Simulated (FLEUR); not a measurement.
### NaFeAs: parallel and opposed starts

It takes space group P4/nmm (No. 129, tetragonal). The conventional cell has a = 3.877 Å, b = 3.877 Å, c = 7.322 Å, α = 90.00°, β = 90.00°, γ = 90.00°. Na has 5 As at 2.94 to 3.14 Å and 4 Fe at 3.26 Å nearest. Nearest to Fe lie 4 As at 2.49 Å and 4 Fe at 2.74 Å and 4 Na at 3.26 Å. Nearest to As lie 4 Fe at 2.49 Å and 5 Na at 2.94 to 3.14 Å. Farther neighbours are not listed.

```
method                                                                      : PBE; all-electron FLAPW, Dirac cores, scalar-relativistic bands (and 1 further level or step)
program                                                                     : FLEUR MaX-R8.1
settings of one run                                                         : kmax 3.6 1/bohr, gmax 10.8 1/bohr, muffin tin radii Na: 2.8, Fe: 2.3, As: 2.3 bohr, lmax Na: [10, 8], Fe: [8, 6], As: [8, 6], hist occupations, smearing width 0.1 eV, mixer Anderson, mixing 0.05, max iterations 90, stop 2.00e-5 me/bohr³, collinear spin, 10×10×6 k-mesh, mesh matched on, starting moments 0 0 2.8 -2.8 0 0 μB
cost                                                                        : 3 runs, 51 min in all on 4 MPI ranks of Arm Neoverse V2, shared host (the runs of this entry)
notes                                                                       : Only 2 starts were tried; other patterns of signs, canted and longer-period orders were not.
lowest state found                                                          : antiferromagnetic (initial antiferro +-)
largest site spin moment                                                    : 2.31 μB
next finished state                                                         : ferromagnetic, with opposed induced moments, 52.9 meV a seeded atom higher
orbital moment on the atom of largest spin, along its spin (spin–orbit run) : 0.0736 μB
```

The lowest state found is antiferromagnetic, reached from the start antiferro +-, with moments up to 2.31 μB. The next finished state costs 53 meV a seeded atom.

[Logs and program files are shortened in this print: banners, set-up blocks, solver, clock and traceback lines can be left out without a mark of their own.]

[Logs are printed without paths, hosts, clocks, repeated set-up lines and the standing remarks that a program may print on its own settings, such as how far it seeks lower states.]

[Hosts, paths, dates, database ids (printed as entryN), source tags and the programs' standing remarks are cut or masked in the printed files.]

[Where a cell is said to come from a database of computed structures, the database is the Materials Project.]
